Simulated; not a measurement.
## The complex V_Cd-V_Se in CdSe (P6_3mc) at charge −2

How does the lattice of CdSe (P6_3mc) respond to V_Cd-V_Se at charge −2, and which states lie at the filling edge? The model is a cell of 72 host atoms with 1 Cd and 1 Se taken out.

Program: an electronic-structure code. Level of theory: plane-wave PAW DFT, r2SCAN; relaxation and single points of a defect supercell at fixed charge in a uniform background. Results are calculated unless marked as measured.

## (1) Starting point

The cell holds 70 atoms: 35 Cd and 35 Se. Cell: a = 13.023 Å, b = 13.023 Å, c = 14.159 Å, α = 90.0°, β = 90.0°, γ = 120.0°. It derives from CdSe (space group P6_3mc). Nearest the centre at fractional (0.500, 0.667, 0.469): Cd41 at 3.34 Å, Se38 at 3.34 Å, Cd67 at 3.34 Å, Se12 at 3.34 Å, Cd43 at 3.34 Å, Se36 at 3.34 Å, Cd44 at 4.17 Å, Se35 at 4.17 Å. The cell carries charge −2.

The host's dielectric constants go in as inputs: (8.02, 8.02, 8.09) for the electrons alone, (11.43, 11.43, 12.09) with the ions, computed on the host (DFPT, PBEsol, on the r2SCAN cell), and a cell off the functional's own equilibrium shifts the ionic part.

The cell's shortest repeat is 13.0 Å.

The run is spin-polarised, with the moment locked to 2 μB.

## (2) Relaxing the atoms, r2SCAN

Random displacements of about 0.05 Å break the site symmetry at the start, so that the relaxation can reach a distorted minimum if there is one. Forces are taken at one point at (¼, ¼, ¼). The cell holds 2 electrons more than the neutral one, with a uniform background that keeps it neutral on the whole. The moment is locked at 2 μB to get this spin state; other moments, where tried, are runs of their own.

qm2_M2.relax/input.yaml reads:

```yaml
crystal:
  lattice:
    - [13.02269516, 0.0, 0.0]
    - [-6.51134758, 11.27798483, 0.0]
    - [0.0, 0.0, 14.15932694]
  atoms:
    - { symbol: Cd, position: [0.11111111, 0.22222222, 2.861e-05] }
    - { symbol: Cd, position: [0.22222222, 0.11111111, 0.25002861] }
    - { symbol: Se, position: [0.11111111, 0.22222222, 0.18797139] }
    - { symbol: Se, position: [0.22222222, 0.11111111, 0.43797139] }
    - { symbol: Cd, position: [0.11111111, 0.22222222, 0.50002861] }
    - { symbol: Cd, position: [0.22222222, 0.11111111, 0.75002861] }
    - { symbol: Se, position: [0.11111111, 0.22222222, 0.68797139] }
    - { symbol: Se, position: [0.22222222, 0.11111111, 0.93797139] }
    - { symbol: Cd, position: [0.11111111, 0.55555556, 2.861e-05] }
    - { symbol: Cd, position: [0.22222222, 0.44444444, 0.25002861] }
    - { symbol: Se, position: [0.11111111, 0.55555556, 0.18797139] }
    - { symbol: Se, position: [0.22222222, 0.44444444, 0.43797139] }
    - { symbol: Cd, position: [0.11111111, 0.55555556, 0.50002861] }
    - { symbol: Cd, position: [0.22222222, 0.44444444, 0.75002861] }
    - { symbol: Se, position: [0.11111111, 0.55555556, 0.68797139] }
    - { symbol: Se, position: [0.22222222, 0.44444444, 0.93797139] }
    - { symbol: Cd, position: [0.11111111, 0.88888889, 2.861e-05] }
    - { symbol: Cd, position: [0.22222222, 0.77777778, 0.25002861] }
    - { symbol: Se, position: [0.11111111, 0.88888889, 0.18797139] }
    - { symbol: Se, position: [0.22222222, 0.77777778, 0.43797139] }
    - { symbol: Cd, position: [0.11111111, 0.88888889, 0.50002861] }
    - { symbol: Cd, position: [0.22222222, 0.77777778, 0.75002861] }
    - { symbol: Se, position: [0.11111111, 0.88888889, 0.68797139] }
    - { symbol: Se, position: [0.22222222, 0.77777778, 0.93797139] }
    - { symbol: Cd, position: [0.44444444, 0.22222222, 2.861e-05] }
    - { symbol: Cd, position: [0.55555556, 0.11111111, 0.25002861] }
    - { symbol: Se, position: [0.44444444, 0.22222222, 0.18797139] }
    - { symbol: Se, position: [0.55555556, 0.11111111, 0.43797139] }
    - { symbol: Cd, position: [0.44444444, 0.22222222, 0.50002861] }
    - { symbol: Cd, position: [0.55555556, 0.11111111, 0.75002861] }
    - { symbol: Se, position: [0.44444444, 0.22222222, 0.68797139] }
    - { symbol: Se, position: [0.55555556, 0.11111111, 0.93797139] }
    - { symbol: Cd, position: [0.44444444, 0.55555556, 2.861e-05] }
    - { symbol: Cd, position: [0.55555556, 0.44444444, 0.25002861] }
    - { symbol: Se, position: [0.44444444, 0.55555556, 0.18797139] }
    - { symbol: Se, position: [0.55555556, 0.44444444, 0.43797139] }
    - { symbol: Cd, position: [0.55555556, 0.44444444, 0.75002861] }
    - { symbol: Se, position: [0.44444444, 0.55555556, 0.68797139] }
    - { symbol: Se, position: [0.55555556, 0.44444444, 0.93797139] }
    - { symbol: Cd, position: [0.44444444, 0.88888889, 2.861e-05] }
    - { symbol: Cd, position: [0.55555556, 0.77777778, 0.25002861] }
    - { symbol: Se, position: [0.44444444, 0.88888889, 0.18797139] }
    - { symbol: Cd, position: [0.44444444, 0.88888889, 0.50002861] }
    - { symbol: Cd, position: [0.55555556, 0.77777778, 0.75002861] }
    - { symbol: Se, position: [0.44444444, 0.88888889, 0.68797139] }
    - { symbol: Se, position: [0.55555556, 0.77777778, 0.93797139] }
    - { symbol: Cd, position: [0.77777778, 0.22222222, 2.861e-05] }
    - { symbol: Cd, position: [0.88888889, 0.11111111, 0.25002861] }
    - { symbol: Se, position: [0.77777778, 0.22222222, 0.18797139] }
    - { symbol: Se, position: [0.88888889, 0.11111111, 0.43797139] }
    - { symbol: Cd, position: [0.77777778, 0.22222222, 0.50002861] }
    - { symbol: Cd, position: [0.88888889, 0.11111111, 0.75002861] }
    - { symbol: Se, position: [0.77777778, 0.22222222, 0.68797139] }
    - { symbol: Se, position: [0.88888889, 0.11111111, 0.93797139] }
    - { symbol: Cd, position: [0.77777778, 0.55555556, 2.861e-05] }
    - { symbol: Cd, position: [0.88888889, 0.44444444, 0.25002861] }
    - { symbol: Se, position: [0.77777778, 0.55555556, 0.18797139] }
    - { symbol: Se, position: [0.88888889, 0.44444444, 0.43797139] }
    - { symbol: Cd, position: [0.77777778, 0.55555556, 0.50002861] }
    - { symbol: Cd, position: [0.88888889, 0.44444444, 0.75002861] }
    - { symbol: Se, position: [0.77777778, 0.55555556, 0.68797139] }
    - { symbol: Se, position: [0.88888889, 0.44444444, 0.93797139] }
    - { symbol: Cd, position: [0.77777778, 0.88888889, 2.861e-05] }
    - { symbol: Cd, position: [0.88888889, 0.77777778, 0.25002861] }
    - { symbol: Se, position: [0.77777778, 0.88888889, 0.18797139] }
    - { symbol: Se, position: [0.88888889, 0.77777778, 0.43797139] }
    - { symbol: Cd, position: [0.77777778, 0.88888889, 0.50002861] }
    - { symbol: Cd, position: [0.88888889, 0.77777778, 0.75002861] }
    - { symbol: Se, position: [0.77777778, 0.88888889, 0.68797139] }
    - { symbol: Se, position: [0.88888889, 0.77777778, 0.93797139] }
  host:
    repeats: [3, 3, 2]
    atoms:
      - { symbol: Cd, position: [0.33333333, 0.66666667, 5.722e-05] }
      - { symbol: Cd, position: [0.66666667, 0.33333333, 0.50005722] }
      - { symbol: Se, position: [0.33333333, 0.66666667, 0.37594278] }
      - { symbol: Se, position: [0.66666667, 0.33333333, 0.87594278] }
total_charge: -2
basis:
  ecutwfc: 500
  xc_grid: 2
hamiltonian:
  xc: r2scan
  pseudopotentials: { kind: paw, paw: { folder: soft_1 } }
kpoints:
  mp_grid: { grid: [1, 1, 1], shift: [0.25, 0.25, 0.25] }
magnetization:
  spin_polarized: true
  initial_magnetization: 2
  spin_locking: { lock_magnetization: hard }
scf:
  occupations: { method: fixed }
  max_iter: 80
output:
  forces: true
  charged_corrections:
    epsilon: [8.02, 8.02, 8.09]
    static_epsilon: [11.43, 11.43, 12.09]
    defect_position: [0.5, 0.666667, 0.469]
relax:
  f_tol: 0.02
  max_steps: 80
  random_displacement: { amplitude: 0.05, seed: 7176 }
checkpoint:
  write: "../qm2_M2.relax.run"
  compress: false
  write_wavefunctions: true
  write_every: 100000
```

Run with:

```sh
> dft run input.yaml --threads 32 --pin off --max-ram 56524MiB --backend cuda --events-out ev --progress --plain --runs-dir out --max-vram 78GiB
```

Output:

```text
Warning: This run holds its total moment fixed (magnetization.spin_locking.lock_magnetization: hard) and mixes its density by anderson or broyden (scf.mixing.algorithm, typed or taken by auto). Slabs  [...]
Engine: dft, aarch64-unknown-linux-gnu
[...]
Pseudopotential: Cd, paw, valence charge 20, recommended cutoff 500 eV (meta_gga), soft_1/Cd.paw
Pseudopotential: Se, paw, valence charge 16, recommended cutoff 500 eV (meta_gga), soft_1/Se.paw
Functional definition: r2SCAN
[...]
Crystal: 70 atoms, lattice volume = 2079.577 Å³
Basis set: ecut = 500 eV, 52785 PW (Γ), exchange–correlation on 192×192×216 points (8 copies of the dense FFT grid, shifted against one another)
Bands: 759, of which v1, the nominal top of the filled ones, is band 631 counted from 1 (630 counted from 0)
[...]
spin=Collinear: Resta preconditioning applied to the charge; magnetization (m = ρ↑ − ρ↓) channel mixes plain (no charge-response kernel on spin).
SCF iter   2: F=—  HF=-481161.786249 eV  |F-HF|=—  |Δ(HF+E_count)|=    8.60e0  Δρ=1.56e-2 (↑1.53e-2 ↓1.56e-2)  dr2=1.68e1  dr2_τ=1.33e-1  dr2_m=4.73e-3  M=2.000 μB ∫|m|=2.162 μB  β_m=1.20  ethr=3.10e- [...]
[...]
SCF iter  13: F=-481157.855887 eV  HF=-481157.855887 eV  |F-HF|=1.26e-7  |Δ(HF+E_count)|=   1.46e-6  Δρ=8.92e-6 (↑8.50e-6 ↓8.92e-6)  dr2=5.64e-6  dr2_τ=2.53e-8  dr2_m=5.55e-8  M=2.000 μB ∫|m|=2.134 μB [...]
SCF 1 converged in 13 iterations: F = -481157.855887 eV  dr2 = 5.64e-6
[...]
relax step   1: F+E_penalty+E_count = -481157.85588670 eV  Δ(F+E_penalty+E_count) = +0.000e0 eV  max|allowed force component| = 8.676e-1 eV/Å  Δτ_max = 0.0000 Å  (13 SCF iters, dr2 threshold 1.00e-5 e [...]
[...]
relax step   9: F+E_penalty+E_count = -481158.83595653 eV  Δ(F+E_penalty+E_count) = -2.756e-3 eV  max|allowed force component| = 8.125e-3 eV/Å  Δτ_max = 0.0492 Å  (11 SCF iters, accepted)
[...]
SCF converged after 2 iterations
[...]
```

Elapsed: 33 s, on 1 × NVIDIA GB200 with 32 threads of Arm Neoverse V2, shared host; peak memory 6.4 GiB.

Step by step:

| step | energy less that of the first step (eV) | largest force component (eV/Å) |
| --- | --- | --- |
| 1 | 0.0000 | 0.8676 |
| 2 | -0.7677 | 0.5584 |
| 3 | -0.9327 | 0.1930 |
| 4 | -0.9566 | 0.1027 |
| 5 | -0.9693 | 0.0549 |
| 6 | -0.9743 | 0.0404 |
| 7 | -0.9773 | 0.0482 |
| 8 | -0.9570 | 0.2335 |
| 9 | -0.9801 | 0.0081 |

Relaxation step 8 was tried and not accepted.

The atoms that moved most (Å, from the sites as typed, ahead of the random displacement, the mean shift of all atoms taken out):

| atom | dx | dy | dz | length |
| --- | --- | --- | --- | --- |
| Cd43 | 0.328 | -0.151 | -0.333 | 0.491 |
| Cd41 | -0.332 | -0.018 | 0.302 | 0.449 |
| Se12 | 0.219 | 0.164 | 0.063 | 0.281 |
| Se65 | -0.201 | -0.075 | 0.153 | 0.263 |
| Se45 | 0.130 | -0.072 | -0.207 | 0.255 |
| Cd67 | -0.219 | -0.002 | 0.058 | 0.227 |
| Se38 | 0.043 | 0.000 | -0.206 | 0.210 |
| Cd5 | 0.050 | 0.183 | -0.047 | 0.196 |

The largest force component ends at 0.0081 eV/Å, within the tolerance of 0.02 eV/Å. The energy fell by 0.98 eV, counted from the randomly displaced start.

The atoms nearest to the centre after the run:

| atom | distance (Å) |
| --- | --- |
| Cd43 | 2.993 |
| Se12 | 3.068 |
| Cd41 | 3.074 |
| Se38 | 3.158 |
| Se36 | 3.205 |
| Cd67 | 3.218 |
| Se35 | 4.061 |
| Cd44 | 4.142 |

## (3) Levels and charges at this geometry

Defect states can disperse in a cell of this size, so the energy is taken again at a 2×2×2 shifted mesh, on the relaxed structure. This run also reports how far each state near the gap is spread, and the spin density at the nuclei.

The sampling is now a 2×2×2 shifted mesh.

qm2_M2.point/input.yaml reads:

```yaml
crystal:
  checkpoint: "../qm2_M2.relax.run"
  host: checkpoint
total_charge: -2
basis:
  ecutwfc: 500
  xc_grid: 2
hamiltonian:
  xc: r2scan
  pseudopotentials: { kind: paw, paw: { folder: soft_1 } }
kpoints:
  mp_grid: { grid: [2, 2, 2], shift: [0.5, 0.5, 0.5] }
magnetization:
  spin_polarized: true
  initial_magnetization: 2
  spin_locking: { lock_magnetization: hard }
scf:
  occupations: { method: fermi_dirac, width: 0.01 }
  max_iter: 80
output:
  forces: true
  eigenvalues: true
  charged_corrections:
    epsilon: [8.02, 8.02, 8.09]
    static_epsilon: [11.43, 11.43, 12.09]
    defect_position: [0.5, 0.666667, 0.469]
  eigenstates: { localisation: true }
  populations: true
  efg: {}
checkpoint:
  read: "../qm2_M2.relax.run"
  write: "../qm2_M2.point.run"
  compress: false
  write_wavefunctions: false
  write_every: 100000
```

Output:

```text
[...]
crystal.checkpoint: the structure is that of <dir>, a `relax` run, at its step 9: its result, under r2scan at a charge of -2 e; 70 atoms read, 0 with a starting moment; crystal.structure_sha256 for th [...]
Cd: output.efg is read without spin–orbit coupling, which moves field gradients at and beside such atoms by some per cent and up to a factor of two; PAW files take it under magnetization.noncollinear  [...]
[...]
Crystal: 70 atoms, lattice volume = 2079.577 Å³
Basis set: ecut = 500 eV, 52785 PW (Γ), exchange–correlation on 192×192×216 points (8 copies of the dense FFT grid, shifted against one another)
[...]
k-points: 4 of 8 (time reversal used)
[...]
SCF iter   1: F=—  HF=-481157.955617 eV  |F-HF|=—  |Δ(HF+E_count)|=         —  Δρ=5.73e-4 (↑5.73e-4 ↓3.80e-4)  dr2=5.29e-2  dr2_τ=1.33e-4  dr2_m=1.16e-3  M=2.000 μB ∫|m|=2.129 μB  β_m=1.20  ethr=4.34e [...]
[...]
SCF 1 converged in 12 iterations: F = -481157.977306 eV  dr2 = 2.47e-8
[...]
SCF converged after 12 iterations
[...]
--- Löwdin populations: 70 sites ---
[...]
spilling = 0.005204 (of n_electrons = 1262.000000)
[...]
```

Run time: 28 s. Hardware: 1 × NVIDIA GB200 with 32 threads; peak memory 8.4 GiB.

Under r2SCAN at a 2×2×2 shifted mesh the largest force component on this structure is 0.15 eV/Å, so it isn't at rest in these settings.

From eigenstates.tsv, first k-point; energies on the run's zero. The participation number counts the atoms that a state is spread over, of 70; bands count from 0.

| spin | band | energy (eV) | occupation | participation | largest share on | share |
| --- | --- | --- | --- | --- | --- | --- |
| down | 624 | 5.874 | 1.00 | 38.2 | Se36 | 0.06 |
| down | 625 | 5.920 | 1.00 | 40.8 | Se12 | 0.06 |
| down | 626 | 5.965 | 1.00 | 41.2 | Se36 | 0.08 |
| down | 627 | 6.017 | 1.00 | 33.9 | Se12 | 0.10 |
| down | 628 | 6.163 | 1.00 | 12.0 | Se38 | 0.23 |
| down | 629 | 6.264 | 1.00 | 9.3 | Se36 | 0.26 |
| down | 630 | 7.399 | 0.00 | 8.5 | Cd43 | 0.24 |
| down | 631 | 8.534 | 0.00 | 31.1 | Cd67 | 0.12 |
| down | 632 | 8.898 | 0.00 | 29.4 | Cd67 | 0.11 |
| down | 633 | 9.061 | 0.00 | 27.0 | Cd41 | 0.12 |
| down | 634 | 9.242 | 0.00 | 58.2 | Cd17 | 0.04 |
| up | 626 | 5.950 | 1.00 | 41.1 | Se36 | 0.08 |
| up | 627 | 6.001 | 1.00 | 34.0 | Se12 | 0.09 |
| up | 628 | 6.136 | 1.00 | 13.4 | Se38 | 0.21 |
| up | 629 | 6.243 | 1.00 | 10.1 | Se36 | 0.24 |
| up | 630 | 6.589 | 1.00 | 11.1 | Cd43 | 0.19 |
| up | 631 | 8.092 | 1.00 | 8.9 | Cd67 | 0.28 |
| up | 632 | 8.730 | 0.00 | 37.8 | Cd43 | 0.10 |
| up | 633 | 8.858 | 0.00 | 29.4 | Cd41 | 0.11 |
| up | 634 | 9.196 | 0.00 | 60.7 | Cd17 | 0.04 |
| up | 635 | 9.384 | 0.00 | 56.6 | Cd43 | 0.04 |
| up | 636 | 9.482 | 0.00 | 53.1 | Cd47 | 0.04 |

Under r2SCAN at the first k-point of a 2×2×2 shifted mesh, the highest filled state is spin up, spread over 9 of 70 atoms, and the lowest empty one, 0.69 eV below it, is spin down, spread over 8 of 70 atoms.

The largest moments in the atoms' spheres: Cd67 0.12, Cd41 0.09, Cd43 0.07, Se42 0.05, Se28 0.04, Se50 0.04 μB.

Contact couplings A = (2/3) μ0 ge μB gN μN ρs / (2S h), for each element's most abundant magnetic isotope:

| atom | isotope | distance from the centre (Å) | contact spin density (e/Å³) | A (MHz) |
| --- | --- | --- | --- | --- |
| Cd67 | 111Cd | 3.22 | 27.6 | -1945.2 |
| Cd41 | 111Cd | 3.07 | 19.1 | -1346.2 |
| Cd43 | 111Cd | 2.99 | 11.3 | -797.4 |
| Se69 | 77Se | 4.61 | 2.46 | 156.2 |
| Cd21 | 111Cd | 6.98 | 2.05 | -144.3 |
| Se50 | 77Se | 5.55 | 1.93 | 122.6 |
| Cd5 | 111Cd | 5.29 | 1.55 | -109.0 |
| Se42 | 77Se | 5.30 | 1.69 | 107.3 |
| Se66 | 77Se | 4.48 | 1.63 | 103.6 |
| Cd68 | 111Cd | 6.06 | 1.34 | -94.3 |

From the caveats of place-levels on the r2SCAN run of this state at a 2×2×2 shifted mesh, each cut to its opening words:

- charge −2 (2 μB): it parts from the run at its places by a charge that spreads by about 2 Å along one vector (2 Å or more is wide), by its potential at epsilon [8.02, 8.02, [...]
- charge −2 (2 μB): its displacements don't fall off away from the defect: farther atoms stand 0.059 Å off the host's places
- charge −2 (2 μB): its moments are held at its close (magnetization.spin_locking), by a field of 0.424 eV a Bohr magneton, and its energy and levels are of the state that this [...]
- charge −2 (2 μB): flagged: stability check not made

## (4) What came out

```json
{
  "charge": "−2",
  "total moment": "2.00 μB, locked in the input",
  "energy over the lowest state of this charge, uncorrected": "1.55 eV",
  "energy gained in the first finished relaxation of this state as set up": "0.98 eV, from the randomly displaced start",
  "largest displacement from the ideal sites": "0.49 Å",
  "atoms nearest to the centre": "Cd 2.99, Se 3.07, Cd 3.07, Se 3.16, Se 3.21, Cd 3.22 Å",
  "highest filled state at the first k-point": "spin up, spread over 9 of 70 atoms",
  "lowest empty state at the first k-point": "0.69 eV below it, spin down, spread over 8 of 70 atoms",
  "largest contact hyperfine coupling": "-1945 MHz (111Cd, Cd67)"
}
```

**Reading.** At charge −2 the cell relaxes by 0.98 eV from its start (a figure that depends in part on that start) in its first finished relaxation; after the last one (r2SCAN) atoms stand up to 0.49 Å from the ideal sites; at the first k-point the highest filled state is spread over 9 of 70 atoms and the lowest empty one lies 0.69 eV below it. place-levels (r2SCAN) holds charge −2 at 0 μB (lowest) and 2 μB (1.55 eV over the lowest), and puts (−1/−2) at 0.90 eV (no change of the lowest state) above the valence top, with a gap of 1.10 eV. Another run of this charge, with another spin or start, lies 1.55 eV lower under r2SCAN at a 2×2×2 shifted mesh, so this is not the ground state. The energy fell by 0.980 eV from the randomly displaced start; against the sites as typed, Cd43 ends farthest off, by 0.49 Å, once the mean shift is taken out. Keep in mind: r2SCAN makes the gap too small and tends to spread out bound carriers; spin–orbit coupling, which can matter with heavy atoms, is left out; force components of up to 0.15 eV/Å remain in a run at the final settings.

[Logs are printed without paths, hosts, clocks, repeated set-up lines and the standing remarks that a program may print on its own settings, such as how far it seeks lower states.]

[Hosts, paths, dates, database ids (printed as entryN), source tags and the programs' standing remarks are cut or masked in the printed files.]

[A defect's name tells the site on which it was built; relaxed atoms can leave that site.]

[For some hosts the program warned that the k-mesh of the response run may be too coarse for force constants and the static dielectric constant; such warnings are not shown here.]
